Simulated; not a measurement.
## Polarisability and absorbance of two-dimensional CdF2 (model structure)

A sheet has no bulk dielectric constant, so the results for CdF2 (model structure) are given per area. The structure is a model built here, which may or may not match a known phase.

Method: DFT, PBE, plane-wave PAW, default files, scalar-relativistic, independent-particle optical response without local fields.

This is a report of a sequence of runs, with most program output left out.

## (1) The starting structure

The cell holds 3 atoms: 1 Cd and 2 F. Its edges and angles: a = 2.960 Å, b = 2.960 Å, c = 28.210 Å, α = 90.0°, β = 90.0°, γ = 60.2°. All Cl replaced by F in a single layer of CdCl2. Vacuum lies along c. The height across the vacuum is the one that the program set for its solve, not the one typed.

Structure file:

```cif
data_structure
_symmetry_space_group_name_H-M 'P 1'
_symmetry_Int_Tables_number 1
_cell_length_a 2.9599
_cell_length_b 2.9597
_cell_length_c 28.2101
_cell_angle_alpha 90.000
_cell_angle_beta 90.000
_cell_angle_gamma 60.219
_cell_volume 214.50
loop_
_atom_site_label
_atom_site_type_symbol
_atom_site_fract_x
_atom_site_fract_y
_atom_site_fract_z
_atom_site_occupancy
Cd1 Cd 0.66717 0.66549 0.33453 1
F2 F 0.00000 0.00000 0.37361 1
F3 F 0.33434 0.33099 0.29544 1
```

## (2) Relaxation

Spectra hang on bond lengths, so the cell is first brought to its minimum.

This step: DFT, PBE, plane-wave PAW, default files, scalar-relativistic, relaxation.

File input.yaml:

```yaml
crystal:
  lattice:
    - [2.95993756, 0.0, 0.0]
    - [1.47006705, 2.56882686, 0.0]
    - [0.0, 0.0, 18.87396684]
  atoms:
    - { symbol: Cd, position: [0.66717091, 0.66549302, 0.5] }
    - { symbol: F, position: [0.0, 0.0, 0.55841449] }
    - { symbol: F, position: [0.33434183, 0.33098603, 0.44158551] }
  periodic: [true, true, false]
kpoints:
  mp_grid: { grid: [10, 10, 1] }
scf:
  occupations: { method: fermi_dirac, width: 0.05 }
hamiltonian:
  xc: pbe
  pseudopotentials: { kind: paw }
output:
  forces: true
  stress: true
relax:
  f_tol: 0.02
  max_steps: 50
  cell: {}
```

Launch:

```console
> dft run input.yaml --threads 4 --pin off --max-ram 8192MiB --backend cpu --events-out ev --progress --plain --runs-dir out
```

The job ended after 16 s (4 threads of AMD EPYC 9R45, shared host; peak memory 0.78 GiB).

With the open boundary the program solves in a cell lengthened to 28.2 Å along the normal; volumes below are of that cell.

Relaxation path:

| step | energy less that of the first step (eV) | largest force component (eV/Å) | volume (Å³) |
| --- | --- | --- | --- |
| 1 | 0.0000 | 3.8660 | 214.50 |
| 2 | -1.4364 | 1.0395 | 235.83 |
| 3 | -1.8124 | 0.2664 | 258.27 |
| 4 | -1.8285 | 0.0185 | 282.09 |
| 5 | -1.8649 | 0.0246 | 271.20 |
| 6 | -1.8647 | 0.0034 | 271.82 |
| 7* | -2.0907 | 0.0052 | 271.82 |
| 8 | -2.1781 | 0.0111 | 285.78 |
| 9 | -2.2023 | 0.0119 | 305.79 |
| 10 | -2.2049 | 0.0015 | 304.07 |
| 11* | -2.2455 | 0.0035 | 304.07 |
| 12 | -2.2456 | 0.0055 | 307.19 |
| 13 | -2.2452 | 0.0028 | 308.21 |
| 14* | -2.2475 | 0.0031 | 308.21 |

Relaxation steps marked * repeat the geometry before them on a plane-wave basis chosen anew for their cell, so energy and pressure can jump there.

Forces are held to the 2 operations that the run works with; a distortion that breaks them can't arise in this run.

| cell as run | before | after | change |
| --- | --- | --- | --- |
| a (Å) | 2.960 | 3.552 | +20.0 % |
| b (Å) | 2.960 | 3.552 | +20.0 % |
| γ (°) | 60.22 | 60.01 | -0.4 % |

The atoms that moved most (Å, along periodic axes as changes of fractional coordinates times the final cell, across vacuum about the mean position):

| atom | dx | dy | dz | length |
| --- | --- | --- | --- | --- |
| F3 | 0.000 | 0.004 | 0.108 | 0.108 |
| F2 | 0.000 | -0.004 | -0.108 | 0.108 |

Final coordinates:

```xyz
3
Lattice="3.5516 0.0068 0.0000 1.7698 3.0796 0.0000 0.0000 0.0000 28.2101" Properties=species:S:1:pos:R:3
Cd    3.5473    2.0540    9.4370
F    -0.0003   -0.0036   10.4316
F     1.7735    1.0252    8.4424
```

The relaxation ends with a largest force component of 0.0031 eV/Å.

## (3) Ground state and bands

First the ground state: is it a metal or has it a gap?

This step: DFT, PBE, plane-wave PAW, default files, scalar-relativistic, ground state.

The cell differs from the one that the last finished run ended in (c 28.210 → 16.990 Å).

File input.yaml:

```yaml
crystal:
  lattice:
    - [3.5516104583, 0.0067678617, 0.0]
    - [1.7697977974, 3.0795842981, 0.0]
    - [0.0, 0.0, 16.99]
  atoms:
    - { symbol: Cd, position: [0.6671709133, 0.6654930167, 0.5] }
    - { symbol: F, position: [0.0004977032, -0.0011693588, 0.5585402458] }
    - { symbol: F, position: [0.3338441235, 0.3321553922, 0.4414597542] }
kpoints:
  mp_grid: { grid: [9, 9, 1] }
  band_path:
    path:
      - [0.0, 0.0, 0.0]
      - [0.0, 0.5, 0.0]
      - [0.33337838, 0.66667553, 0.0]
      - [0.5, 0.5, 0.0]
      - [0.66662162, 0.33332447, 0.0]
      - [0.5, 0.0, 0.0]
      - [0.0, 0.0, 0.0]
    npoints: 10
scf:
  occupations: { method: fermi_dirac, width: 0.05 }
  n_extra_bands: 7
hamiltonian:
  xc: pbe
  pseudopotentials: { kind: paw }
output:
  forces: true
  stress: true
  populations: true
  write_bands: true
```

Wall time 1.3 s (4 threads); peak memory 0.59 GiB; 4.9 s of CPU time.

Numbers from this step:

| Item | Value |
| --- | --- |
| free energy | -9871.9565 eV |
| Fermi energy | -3.590 eV |
| gap by band count | 3.872 eV |
| electrons | 34 |
| symmetry operations | 2 |
| gap on the k-mesh | 3.872 eV |
| gap on the path | 3.872 eV |
| least direct gap on the path | 3.872 eV |

There is a gap, 3.87 eV on the path, so no carriers' term is needed.

The electronic bands at the labelled points (eV, zero at the Fermi level; v1 is the highest filled band, c1 the lowest empty one):

| point | v4 | v3 | v2 | v1 | c1 | c2 | c3 | c4 |
| --- | --- | --- | --- | --- | --- | --- | --- | --- |
| Γ | -3.16 | -2.81 | -2.01 | -2.01 | 1.86 | 5.26 | 6.60 | 7.37 |
| halfway | -3.39 | -2.71 | -2.48 | -2.07 | 3.34 | 6.33 | 7.53 | 8.41 |
| Y | -3.89 | -3.01 | -2.30 | -2.02 | 5.37 | 7.31 | 8.44 | 9.77 |
| halfway | -3.77 | -3.14 | -2.29 | -2.17 | 5.55 | 7.85 | 8.60 | 9.99 |
| H | -3.74 | -3.47 | -2.27 | -2.27 | 5.79 | 8.88 | 9.09 | 9.09 |
| halfway | -3.77 | -3.14 | -2.29 | -2.17 | 5.55 | 7.85 | 8.60 | 9.99 |
| C | -3.89 | -3.01 | -2.30 | -2.02 | 5.37 | 7.31 | 8.44 | 9.77 |
| halfway | -3.77 | -3.14 | -2.29 | -2.17 | 5.55 | 7.85 | 8.60 | 9.99 |
| H1 | -3.74 | -3.47 | -2.27 | -2.27 | 5.79 | 8.88 | 9.09 | 9.09 |
| halfway | -3.77 | -3.14 | -2.29 | -2.17 | 5.55 | 7.85 | 8.60 | 9.99 |
| X | -3.89 | -3.01 | -2.30 | -2.02 | 5.37 | 7.31 | 8.44 | 9.77 |
| halfway | -3.39 | -2.71 | -2.48 | -2.07 | 3.34 | 6.33 | 7.53 | 8.41 |
| Γ | -3.16 | -2.81 | -2.01 | -2.01 | 1.86 | 5.26 | 6.60 | 7.37 |

## (4) Spectrum

With the density converged, the vertical transitions are summed over the zone.

This step: DFT, PBE, plane-wave PAW, default files, scalar-relativistic, independent-particle optical response without local fields.

input.yaml, the sections that differ from step 3:

```yaml
kpoints:
  mp_grid: { grid: [9, 9, 1] }
scf:
  occupations: { method: fixed }
output:
  optics:
    e_range: [0, 10]
    de: 0.05
    sigma: 0.15
    nscf_kmesh: { grid: [15, 15, 1] }
    bands: { spectra_wanted_up_to: 10 }
# crystal, hamiltonian: as in step 3
```

Run time: 19 s. Hardware: 4 threads; peak memory 1.5 GiB.

This step gave:

```
static polarisability along x                         : 0.6194 Å
onset (0.5 % absorbance, or the direct gap if higher) : 4.856 eV
strongest absorbance peak                             : 9.487 eV
peak absorbance                                       : 7.481 %
least direct gap on the mesh                          : 3.872 eV
bands summed                                          : 29
spectra valid up to                                   : 14.40 eV
program's estimate of the k-sum error in Im epsilon   : 0.1 %
electrons in the f-sum                                : 5.094
```

The absorbance of the free sheet, E ∥ x or y has structure finer than the step of the table below, so its rows give means over 0.5 eV, whole bins alone (the curve runs from 0 to 10 eV). Peaks (eV: height): 9.50: 7.47.

Absorbance of the free sheet, E ∥ x or y against photon energy; means over each step:

photon energy (eV), absorbance of the free sheet, E ∥ x or y (%) and a bar:
```
      3.5       0.00 
      4.0       0.06 
      4.5       0.22 #
      5.0       1.55 #######
      5.5       2.49 ############
      6.0       2.22 ##########
      6.5       2.03 ##########
      7.0       1.94 #########
      7.5       2.66 ############
      8.0       2.60 ############
      8.5       2.80 #############
      9.0       4.07 ###################
      9.5       6.40 ##############################
```

The Im polarisability per area, E ∥ x or y has structure finer than the step of the table below, so its rows give means over 0.5 eV, whole bins alone (the curve runs from 0 to 10 eV). Peaks (eV: height): 5.20: 0.853, 9.50: 1.34.

The Im polarisability per area, E ∥ x or y by photon energy; means over each step:

photon energy (eV), Im polarisability per area, E ∥ x or y (Å) and a bar:
```
      3.5       0.00 
      4.0       0.02 #
      4.5       0.07 ##
      5.0       0.49 #############
      5.5       0.73 ###################
      6.0       0.60 ################
      6.5       0.50 #############
      7.0       0.44 ############
      7.5       0.57 ###############
      8.0       0.52 ##############
      8.5       0.53 ##############
      9.0       0.74 ####################
      9.5       1.13 ##############################
```

Table of Re polarisability per area, E ∥ x or y by photon energy:

photon energy (eV), Re polarisability per area, E ∥ x or y (Å) and a bar from the least value:
```
      0.0       0.62 ##############
      0.5       0.62 ##############
      1.0       0.63 ##############
      1.5       0.64 ###############
      2.0       0.65 ###############
      2.5       0.68 ###############
      3.0       0.71 ################
      3.5       0.77 #################
      4.0       0.87 ###################
      4.5       0.99 ######################
      5.0       1.42 ##############################
      5.5       0.71 ################
      6.0       0.56 #############
      6.5       0.52 ############
      7.0       0.57 #############
      7.5       0.55 #############
      8.0       0.48 ############
      8.5       0.56 #############
      9.0       0.70 ################
      9.5       0.09 ####
     10.0      -0.11
```

## (5) Static response with local fields

Perturbation theory gives the static response with local fields and the functional's kernel, and it needs no empty bands.

This step: DFT, PBE, plane-wave PAW, default files, scalar-relativistic, static field response by perturbation theory with local fields.

input.yaml, the sections that differ from step 4:

```yaml
crystal:
  lattice:
    - [3.5516104583, 0.0067678617, 0.0]
    - [1.7697977974, 3.0795842981, 0.0]
    - [0.0, 0.0, 16.99]
  atoms:
    - { symbol: Cd, position: [0.6671709133, 0.6654930167, 0.5] }
    - { symbol: F, position: [0.0004977032, -0.0011693588, 0.5585402458] }
    - { symbol: F, position: [0.3338441235, 0.3321553922, 0.4414597542] }
  periodic: [true, true, false]
dielectric: {}
# kpoints, scf, hamiltonian: as in step 4
# output: removed
```

Elapsed: 13 s, on 4 threads; peak memory 1.2 GiB; 49 s of CPU time.

Numbers from this step:

| Property | Result |
| --- | --- |
| static polarisability along x | 0.5916 Å |

Polarisability per area with local fields (Å):

```
0.5916 0.0000 0.0000
0.0000 0.5917 0.0000
0.0000 0.0000 0.1864
```

Diagonal elements. Born, by row:

| atom | Z*xx (e) | Z*yy (e) | Z*zz (e) |
| --- | --- | --- | --- |
| Cd1 | 2.568 | 2.568 | 0.746 |
| F2 | -1.284 | -1.284 | -0.373 |
| F3 | -1.284 | -1.284 | -0.373 |

The principal values of the polarisability per area with local fields are 0.1864, 0.5916 and 0.5917 Å.

## (6) What came out

| Property | Result |
| --- | --- |
| gap on the path | 3.87 eV |
| least direct gap on the path | 3.87 eV |
| static polarisability along x | 0.619 Å |
| onset (0.5 % absorbance, or the direct gap if higher) | 4.86 eV |
| strongest absorbance peak | 9.49 eV |
| peak absorbance | 7.48 % |
| static polarisability along x (static response with local fields) | 0.592 Å |

In words: At this level (PBE, independent particles) the CdF2 sheet has a static in-plane polarisability of 0.62 Å (0.59 Å with local fields) and absorbs 0.0 % of green light at normal incidence. The gap on the path is direct, 3.87 eV. The absorbance passes 0.5 % only at 4.86 eV, 0.98 eV above the least direct gap: the lowest transitions are weak or forbidden for this polarisation, or few states take part. In the base run the highest peak of the absorbance is 7.5 % of normally incident light, at 9.49 eV (E ∥ x, up to 10 eV). With local fields and the functional's kernel the static response is 0.592 against 0.619 for independent particles (-4 %). In the base spectrum excitons and phonon-assisted transitions are missing, and so are local fields; PBE gaps are as a rule too small, which pulls the onset down and the polarisability up. In the base run ε includes the program's bounded estimate of what the bands above those summed add. In the base run the cell is 17.0 Å high, and the in-plane polarisability is (ε − 1) times that height over 4π; a run in another cell uses its own height. Besides steps told in other documents, this task had 1 step that ran out of time; those not told in a step above aren't shown.

[Logs are printed without paths, hosts, clocks, repeated set-up lines and the standing remarks that a program may print on its own settings, such as how far it seeks lower states.]

[Hosts, paths, dates, database ids (printed as entryN), source tags and the programs' standing remarks are cut or masked in the printed files.]
